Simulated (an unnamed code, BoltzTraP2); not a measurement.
## Band extrema and thermoelectric coefficients of RbBr

How do electrons and holes move in RbBr? Find the band edges, their curvature and the transport coefficients against doping.

Program: the unnamed code. Level of theory: DFT LDA, scalar-relativistic, plane waves, PAW. Results are calculated unless marked as measured.

The database entry behind the starting cell differs from later determinations by our own check (about 0.5 % short), so it need not match the best structure at ambient conditions.

### Step 1. The starting structure

Symmetry: Fm-3m, No. 225, cubic system. Conventional cell: a = 6.854 Å, b = 6.854 Å, c = 6.854 Å, α = 90.00°, β = 90.00°, γ = 90.00°. Nearest to Rb lie 6 Br at 3.43 Å. Nearest to Br lie 6 Rb at 3.43 Å. Farther neighbours and most contacts between anions are not listed.

### Step 2. A first look on a coarse mesh

A cheap first run: it tells metal from semiconductor and sets the mesh and the occupations of what follows.

The input, input.yaml:

```yaml
crystal:
  lattice:
    - [0.0, 3.427, 3.427]
    - [3.427, 0.0, 3.427]
    - [3.427, 3.427, 0.0]
  atoms:
    - { symbol: Rb, position: [0.0, 0.0, 0.0] }
    - { symbol: Br, position: [0.5, 0.5, 0.5] }
kpoints:
  mp_grid: { grid: [4, 4, 4] }
hamiltonian:
  xc: lda
scf:
  occupations: { method: gaussian, width: 0.05 }
output:
  forces: true
  stress: true
  eigenvalues: true
```

Run with:

```sh
dft run input.yaml --threads 2 --pin off --max-ram 5120MiB --backend cpu --events-out ev --progress --plain --runs-dir out
```

Numbers of over 12 decimals in the logs are rounded to 6 here.

The log of the run:

```text
Engine: dft, aarch64-unknown-linux-gnu
Pseudopotentials: kind: paw
Pseudopotential: Rb, paw, valence charge 9, recommended cutoff 420 eV (normal), Rb.paw
Pseudopotential: Br, paw, valence charge 7, recommended cutoff 420 eV (normal), Br.paw
Functional definition: SPW92
  exchange = slater_x
  correlation = pw_c
Crystal: 2 atoms, lattice volume = 80.496 Å³
Basis set: ecut = 420 eV, 1591 PW (Γ)
Bands: 12, of which v1, the nominal top of the filled ones, is band 8 counted from 1 (7 counted from 0)
Symmetry: 48 space group operations
Space group: Fm-3m (ITA 225), of the structure as read, at distance tolerance 4.3e-5 Å
k-points: 8 of 64
Non-local potential: Rb, projectors of the file, l = 0: 3, l = 1: 2, l = 2: 2
Non-local potential: Br, projectors of the file, l = 0: 2, l = 1: 2, l = 2: 2
PAW form: soft (Blöchl's): semilocal exchange-correlation on the pseudo side does not see the compensation charge
PAW frozen core: Rb, regenerated for the run's functional, and the local potential with it (the file was generated under x = pbe(κ = 0.804, μ = 0.219515), c = pbe(β = 0.066725))
PAW frozen core: Br, regenerated for the run's functional, and the local potential with it (the file was generated under x = pbe(κ = 0.804, μ = 0.219515), c = pbe(β = 0.066725))
PAW one-centre angular grid: Rb, 110 points (default); XC on 64 Gauss nodes
PAW one-centre angular grid: Br, 110 points (default); XC on 64 Gauss nodes
Initial density: superposition of atomic densities (neutral atoms: chi_scale 0, normalization atom), corrected by the library's trained network
Initial wavefunctions: pseudopotential atomic-orbital guess
Functional: x = slater, c = lda
SCF iter   1: F=—  HF=-5868.101683 eV  |F-HF|=—  |Δ(HF+E_count)|=         —  Δρ=3.99e-3  dr2=9.03e-3  ethr=1.77e-3  ⟨swp⟩=8.0  Hψ=675  notcnv=0
preconditioner: auto → none  [insulator: Δε(μ)=3.902 eV  Ē_g=13.040 eV  σ=0.050 eV  W_gap=1.00  n_scr=14 (ndim 8)  ℏωp=15.5 eV  f_vac=0.082  D(μ)=0.00/eV (n_scr^D=0)  ε∞_Penn≈2.4]
SCF iter   2: F=—  HF=-5868.100080 eV  |F-HF|=—  |Δ(HF+E_count)|=   1.60e-3  Δρ=1.95e-3  dr2=1.54e-3  ethr=5.64e-5  ⟨swp⟩=2.0  Hψ=192  notcnv=0
SCF iter   3: F=—  HF=-5868.099845 eV  |F-HF|=—  |Δ(HF+E_count)|=   2.36e-4  Δρ=3.96e-4  dr2=2.02e-4  ethr=9.61e-6  ⟨swp⟩=2.1  Hψ=144  notcnv=0
SCF iter   4: F=—  HF=-5868.099790 eV  |F-HF|=—  |Δ(HF+E_count)|=   5.49e-5  Δρ=3.36e-5  dr2=3.76e-7  ethr=1.26e-6  ⟨swp⟩=2.0  Hψ=123  notcnv=0
SCF iter   5: F=—  HF=-5868.099781 eV  |F-HF|=—  |Δ(HF+E_count)|=   9.05e-6  Δρ=1.06e-5  dr2=2.22e-8  ethr=2.35e-9  ⟨swp⟩=2.1  Hψ=164  notcnv=0
SCF iter   6: F=-5868.099781 eV  HF=-5868.099781 eV  |F-HF|=3.87e-10  |Δ(HF+E_count)|=   2.42e-9  Δρ=9.99e-7  dr2=5.14e-10  ethr=1.39e-10  ⟨swp⟩=3.6  Hψ=471  notcnv=0
SCF 1 converged in 6 iterations: F = -5868.099781 eV  dr2 = 5.14e-10
  greatest PAW one-centre occupation: 0.973 electrons in one spin orbital (limit 2), on the Rb atom at site 0 (counted from 0), in its partial waves of l = 0
SCF converged after 6 iterations
Free energy (F): -5868.099781 eV
Harris-Foulkes:  -5868.099781 eV  (|F-HF|=3.87e-10)
Internal energy: -5868.099781 eV  (E = F + TS)
E sigma→0 (E₀):  -5868.099781 eV
Fermi energy:    2.903208 eV
--- Per-component energies (eV) ---
  E_band       = -111.610253
  E_kinetic    = 327.394760
  E_local      = -805.022194  (includes V_loc(G=0)·N_el)
  E_nonlocal   = 249.047957
  E_hartree    = 205.486621
  E_xc         = -390.910231
  E_vxc        = -242.032380  (∫ρ·V_xc dr)
  E_paw        = -4684.235014  (= ΣΔE_a)
  E_vpaw       = -51.971241  (= ΣTr[D̂ρ^β])
  E_aug_tail   = -0.000001  (compensation charges beyond the density's cutoff)
  E_ewald      = -770.339449
  E_core_change = 0.477770  (= ΣΔE_core)
  E_smearing   = -0.000000  (= −TS)
  E_closure    = -0.000000  (closes the sum)
  Σ components = -5868.099781   (vs F -5868.099781, Δ=0.00e0)
--- Forces (eV/Å), atoms counted from 1 ---
  atom   1  Rb    -0.00000000     0.00000000    -0.00000000
  atom   2  Br     0.00000000    -0.00000000     0.00000000
  max |Σ_I F_I| component: 5.85e-30 eV/Å
--- Stress (GPa, compression-positive) ---
       -1.226902       0.000000       0.000000
        0.000000      -1.226902      -0.000000
        0.000000       0.000000      -1.226902
  P = ⅓ Tr σ = -1.2269 GPa (-12.269 kbar)
--- Band table (eV; the first three rows and the last of 8) ---
  k-point 0: bands = [... 4 lower, -7.4940, 0.9283, 0.9283, 0.9283, 4.8775, 7.9692, 7.9692, 7.9692]
  k-point 1: bands = [... 4 lower, -7.4743, 0.3214, 0.7339, 0.7339, 6.1860, 7.7925, 8.6968, 8.6968]
  k-point 2: bands = [... 4 lower, -7.4548, -0.1273, 0.5565, 0.5565, 7.3902, 8.3365, 10.2006, 10.2006]
  k-point 7: bands = [... 4 lower, -7.4783, 0.4074, 0.5605, 0.5605, 7.7148, 7.7148, 8.8926, 9.2896]
```

It took 0.41 s on 2 threads of Arm Neoverse V2, shared host; peak memory 0.27 GiB; 0.71 s of CPU time.

A gap read on the k-mesh alone can miss the band edges.

Numbers from this step:

* free energy: -5868.0998 eV
* pressure: -1.227 GPa
* energy per atom: -2934.0499 eV
* volume per atom: 40.25 Å³
* VBM k: 0, 0, 0
* CBM k: 0, 0, 0
* gap on the ground-state mesh: 3.949 eV
* direct gap on the ground-state mesh: 3.949 eV

The cell starts stretched (-1.2 GPa), and the mesh shows a gap of 3.95 eV.

### Step 3. The cell as tabulated

The cell keeps its given size, so that the results do not carry the functional's error in volume. Symmetry or small forces leave the ions in place.

input.yaml, the sections that differ from step 2:

```yaml
kpoints:
  mp_grid: { grid: [6, 6, 6] }
scf:
  occupations: { method: gaussian, width: 0.02 }
output:
  forces: true
  stress: true
  eigenvalues: true
  populations: true
# crystal, hamiltonian: as in step 2
```

The log of the run:

```text
[...]
Crystal: 2 atoms, lattice volume = 80.496 Å³
Basis set: ecut = 420 eV, 1591 PW (Γ)
Bands: 12, of which v1, the nominal top of the filled ones, is band 8 counted from 1 (7 counted from 0)
Symmetry: 48 space group operations
[...]
k-points: 16 of 216
[...]
SCF iter   1: F=—  HF=-5868.102120 eV  |F-HF|=—  |Δ(HF+E_count)|=         —  Δρ=3.98e-3  dr2=8.93e-3  ethr=1.77e-3  ⟨swp⟩=7.8  Hψ=1379  notcnv=0
[...]
SCF iter   6: F=-5868.100143 eV  HF=-5868.100143 eV  |F-HF|=4.58e-10  |Δ(HF+E_count)|=   2.47e-9  Δρ=9.79e-7  dr2=6.42e-10  ethr=1.55e-10  ⟨swp⟩=3.1  Hψ=801  notcnv=0
SCF 1 converged in 6 iterations: F = -5868.100143 eV  dr2 = 6.42e-10
[...]
SCF converged after 6 iterations
Free energy (F): -5868.100143 eV
[...]
Internal energy: -5868.100143 eV  (E = F + TS)
E sigma→0 (E₀):  -5868.100143 eV
Fermi energy:    2.902536 eV
[...]
--- Stress (GPa, compression-positive) ---
       -1.229579       0.000000      -0.000000
        0.000000      -1.229579      -0.000000
       -0.000000       0.000000      -1.229579
  P = ⅓ Tr σ = -1.2296 GPa (-12.296 kbar)
--- Band table (eV; the first three rows and the last of 16) ---
  k-point 0: bands = [... 4 lower, -7.4939, 0.9277, 0.9277, 0.9277, 4.8773, 7.9691, 7.9691, 7.9691]
  k-point 1: bands = [... 4 lower, -7.4840, 0.5949, 0.8281, 0.8281, 5.5433, 7.8069, 8.2999, 8.2999]
  k-point 2: bands = [... 4 lower, -7.4644, 0.0837, 0.6427, 0.6427, 6.8150, 7.9354, 9.2207, 9.2207]
  k-point 15: bands = [... 4 lower, -7.5017, 0.4875, 0.4917, 0.6497, 6.9434, 8.4790, 8.6037, 9.6358]
--- Löwdin populations: 2 sites ---
  site symbol       q [e]
     0     Rb      8.2882
     1     Br      7.6511
  spilling = 0.003797 (of n_electrons = 16.000000)
```

It took 0.66 s on 2 threads; peak memory 0.29 GiB.

This step gave:

| Item | Value |
| --- | --- |
| free energy | -5868.1001 eV |
| pressure | -1.230 GPa |
| energy per atom | -2934.0501 eV |
| gap on the ground-state mesh | 3.950 eV |
| direct gap on the ground-state mesh | 3.950 eV |

The value for the gap on the ground-state mesh stays at 3.95 eV, as in step 2 (changed since: k-mesh 6×6×6 and smearing width 0.02 eV).

### Step 4. Band mesh and path

Transport needs the bands over the whole zone. They are solved at fixed density on 16×16×16 points, with empty bands.

input.yaml, the sections that differ from step 3:

```yaml
kpoints:
  mp_grid: { grid: [6, 6, 6] }
  band_path:
    path:
      - [[0.0, 0.0, 0.0], [0.5, 0.0, 0.5], [0.625, 0.25, 0.625]]
      - [[0.375, 0.375, 0.75], [0.0, 0.0, 0.0], [0.5, 0.5, 0.5], [0.5, 0.25, 0.75], [0.5, 0.0, 0.5]]
    npoints: 8
scf:
  occupations: { method: gaussian, width: 0.01 }
  n_extra_bands: 8
output:
  eigenvalues: true
  boltztrap: { nscf_kmesh: [16, 16, 16] }
checkpoint:
  read: start.run
  write: ck
  compress: false
  write_wavefunctions: false
  write_every: 100000
# crystal, hamiltonian: as in step 3
```

The log of the run:

```text
[...]
Crystal: 2 atoms, lattice volume = 80.496 Å³
Basis set: ecut = 420 eV, 1591 PW (Γ)
Bands: 16, of which v1, the nominal top of the filled ones, is band 8 counted from 1 (7 counted from 0)
Symmetry: 48 space group operations
[...]
k-points: 16 of 216
[...]
Stability of the state it starts from, as read at its close in the unpolarized treatment: not read negative (Ritz values of 1 − χ₀K, real part plus size of imaginary part, from 0.97 to 1.3, by its mixing steps under the symmetry group of the SCF that read it)
[...]
iter 1 solved again at ethr=6.20e-9 eV; its pass at ethr=3.10e-3 eV (dr2=9.92e-7 eV) is discarded
[...]
SCF iter   2: F=-5868.100143 eV  HF=-5868.100143 eV  |F-HF|=2.55e-11  |Δ(HF+E_count)|=   4.31e-8  Δρ=2.82e-7  dr2=4.28e-11  ethr=3.46e-12  ⟨swp⟩=5.8  Hψ=1035  notcnv=0
SCF 1 converged in 2 iterations: F = -5868.100143 eV  dr2 = 4.28e-11
[...]
NSCF: frozen V_eff on 50 k-points
[...]
SCF converged after 2 iterations
Free energy (F): -5868.100143 eV
[...]
Internal energy: -5868.100143 eV  (E = F + TS)
E sigma→0 (E₀):  -5868.100143 eV
Fermi energy:    2.902494 eV
[...]
--- Band table (eV; the first three rows and the last of 16) ---
  k-point 0: bands = [... 4 lower, -7.4939, 0.9277, 0.9277, 0.9277, 4.8773, 7.9691, 7.9691, 7.9691, ... 4 higher]
  k-point 1: bands = [... 4 lower, -7.4840, 0.5949, 0.8281, 0.8281, 5.5433, 7.8069, 8.2999, 8.2999, ... 4 higher]
  k-point 2: bands = [... 4 lower, -7.4644, 0.0837, 0.6427, 0.6427, 6.8150, 7.9354, 9.2207, 9.2207, ... 4 higher]
  k-point 15: bands = [... 4 lower, -7.5017, 0.4875, 0.4917, 0.6497, 6.9434, 8.4790, 8.6037, 9.6358, ... 4 higher]
```

The job ended after 3.5 s (2 threads; peak memory 0.33 GiB; 6.8 s of CPU time).

Electronic bands along the path, in eV, zero at the Fermi level of the run; v1 is the highest filled band, c1 the lowest empty one:

```csv
point,v3,v2,v1,c1,c2,c3,c4
Γ,-1.98,-1.98,-1.98,1.98,5.07,5.07,5.07
halfway,-2.62,-2.08,-2.08,3.37,3.98,6.48,6.55
X,-2.47,-2.14,-2.14,3.33,4.82,6.84,7.10
halfway,-2.46,-2.25,-2.17,3.54,5.09,6.49,7.09
U,-2.50,-2.41,-2.25,4.07,5.83,5.87,6.65
jump to K,-2.50,-2.41,-2.25,4.07,5.83,5.87,6.65
halfway,-2.70,-2.26,-2.14,3.69,4.72,5.85,6.59
Γ,-1.98,-1.98,-1.98,1.98,5.07,5.07,5.07
halfway,-2.58,-2.17,-2.17,3.28,4.89,5.79,5.79
L,-3.03,-2.35,-2.35,4.49,5.43,7.30,7.30
halfway,-2.79,-2.35,-2.32,4.67,5.14,6.61,6.77
W,-2.50,-2.34,-2.34,4.81,4.81,5.99,6.39
halfway,-2.44,-2.32,-2.21,3.74,5.30,6.13,6.94
X,-2.47,-2.14,-2.14,3.33,4.82,6.84,7.10
```

The electronic bands as a text plot (rows in eV, shown from -3.0 to 6.0 only):

```
    5.8 |+   +            +     +++   ++    +             +++
    5.5 |  ++            + +     ++++      +    +++++       ++
    5.1 |++            ++   ++       +++++++++++     ++++  +  ++
    4.7 |  ++      ++++    ++++++++++               +++++++     +
    4.3 |    +    +           ++               +++++       ++
    3.9 |     ++++       ++                  ++
    3.6 |       +++   +++       +                            +++
    3.2 |     ++   +++           ++         +                   +
    2.8 |    +                             +
    2.4 |  ++                      ++    ++
    2.1 |++                          ++++
    1.7 |
    1.3 |
    0.9 |
    0.6 |
    0.2 |
   -0.2 |
   -0.6 |
   -1.0 |
   -1.3 |
   -1.7 |
   -2.1 |******************   *****************             *****
   -2.5 |  ********************* **        **  ******************
   -2.8 |                  ******            ***********
         Γ           X  U|K            Γ         L        W     X
```

On this path the gap is direct, 3.95 eV, with the valence top at Γ and the conduction bottom at Γ.

### Step 5. Curvature at the band edges

Central differences along 13 directions give the curvature at each extremum. Two step lengths are used, which the caption names.

input.yaml, the sections that differ from step 4:

```yaml
kpoints:
  mp_grid: { grid: [6, 6, 6] }
output:
  eigenvalues: true
  eigenstates:
    kpoints:
      - [0.0, 0.0, 0.0]
      - [0.0, 0.004363392, 0.004363392]
      - [0.004363392, 0.0, 0.004363392]
      - [0.004363392, 0.004363392, 0.0]
      - [0.003085384, 0.003085384, 0.006170768]
      - [-0.003085384, 0.003085384, 0.0]
      - [0.003085384, 0.006170768, 0.003085384]
      - [-0.003085384, 0.0, 0.003085384]
      [... 98 more points cut here ...]
# crystal, hamiltonian, scf, checkpoint: as in step 4
```

The log of the run:

```text
[...]
Crystal: 2 atoms, lattice volume = 80.496 Å³
Basis set: ecut = 420 eV, 1591 PW (Γ)
Bands: 16, of which v1, the nominal top of the filled ones, is band 8 counted from 1 (7 counted from 0)
Symmetry: 48 space group operations
[...]
k-points: 16 of 216
[...]
SCF iter   2: F=-5868.100143 eV  HF=-5868.100143 eV  |F-HF|=2.55e-11  |Δ(HF+E_count)|=   4.31e-8  Δρ=2.82e-7  dr2=4.28e-11  ethr=3.46e-12  ⟨swp⟩=5.8  Hψ=1035  notcnv=0
SCF 1 converged in 2 iterations: F = -5868.100143 eV  dr2 = 4.28e-11
[...]
SCF converged after 2 iterations
Free energy (F): -5868.100143 eV
[...]
Internal energy: -5868.100143 eV  (E = F + TS)
E sigma→0 (E₀):  -5868.100143 eV
Fermi energy:    2.902494 eV
[...]
--- Band table (eV; the first three rows and the last of 16) ---
  k-point 0: bands = [... 4 lower, -7.4939, 0.9277, 0.9277, 0.9277, 4.8773, 7.9691, 7.9691, 7.9691, ... 4 higher]
  k-point 1: bands = [... 4 lower, -7.4840, 0.5949, 0.8281, 0.8281, 5.5433, 7.8069, 8.2999, 8.2999, ... 4 higher]
  k-point 2: bands = [... 4 lower, -7.4644, 0.0837, 0.6427, 0.6427, 6.8150, 7.9354, 9.2207, 9.2207, ... 4 higher]
  k-point 15: bands = [... 4 lower, -7.5017, 0.4875, 0.4917, 0.6497, 6.9434, 8.4790, 8.6037, 9.6358, ... 4 higher]
```

Wall time 3.8 s (2 threads); peak memory 0.32 GiB; 7 s of CPU time.

Numbers from this step:

```yaml
gap: 3.950 eV
least_direct_gap_at_the_extrema: 3.950 eV
```

Principal masses from central differences at 0.008 and 0.03 1/Å; none where several bands meet, where no mass tensor could be fitted or where the gap at the point is too small for a parabola. Band extrema:

```csv
band,point,k1,k2,k3,valleys in the zone,degeneracy,E - E_VBM (eV),direct gap there (eV),m1 (m_e),m2 (m_e),m3 (m_e),DOS mass of one valley (m_e),conductivity mass (m_e),non-parabolicity (1/eV)
conduction,Γ,0,0,0,1,1,3.95,3.95,0.352,0.352,0.352,0.352,0.352,-
valence,Γ,0,0,0,1,3,0,3.95,-,-,-,-,-,-
```

Cartesian directions of the cell. Directional masses, by row:

```csv
band,point,branch from the edge,offset from the edge (eV),m along 100 (m_e),m along 010 (m_e),m along 001 (m_e),m along 110 (m_e),m along 101 (m_e),m along 011 (m_e),m along 111 (m_e)
conduction,Γ,1,0,0.351,0.351,0.351,0.352,0.352,0.352,0.352
valence,Γ,1,0,5.16,5.16,5.16,5.17,5.17,5.17,2.42
valence,Γ,2,0,5.16,5.16,5.16,1.92,1.92,1.92,2.42
valence,Γ,3,0,0.521,0.521,0.521,0.611,0.611,0.611,0.654
```

Band alignment, in eV, zero at the valence-band maximum:

```csv
,energy (eV)
conduction Γ,3.95
valence Γ,0.00
valence Γ,0.00
valence Γ,0.00
```

The refined gap is 3.950 eV, within a few meV of the value on the ground-state mesh. The valence top is threefold here, which spin–orbit coupling would split.

(Continued in part 2 of 2.)

[Launcher and loader lines and one remark on files are left out of these logs.]

[Logs are printed without paths, hosts, clocks, repeated set-up lines and the standing remarks that a program may print on its own settings, such as how far it seeks lower states.]

[Hosts, paths, dates, database ids (printed as entryN), source tags and the programs' standing remarks are cut or masked in the printed files.]
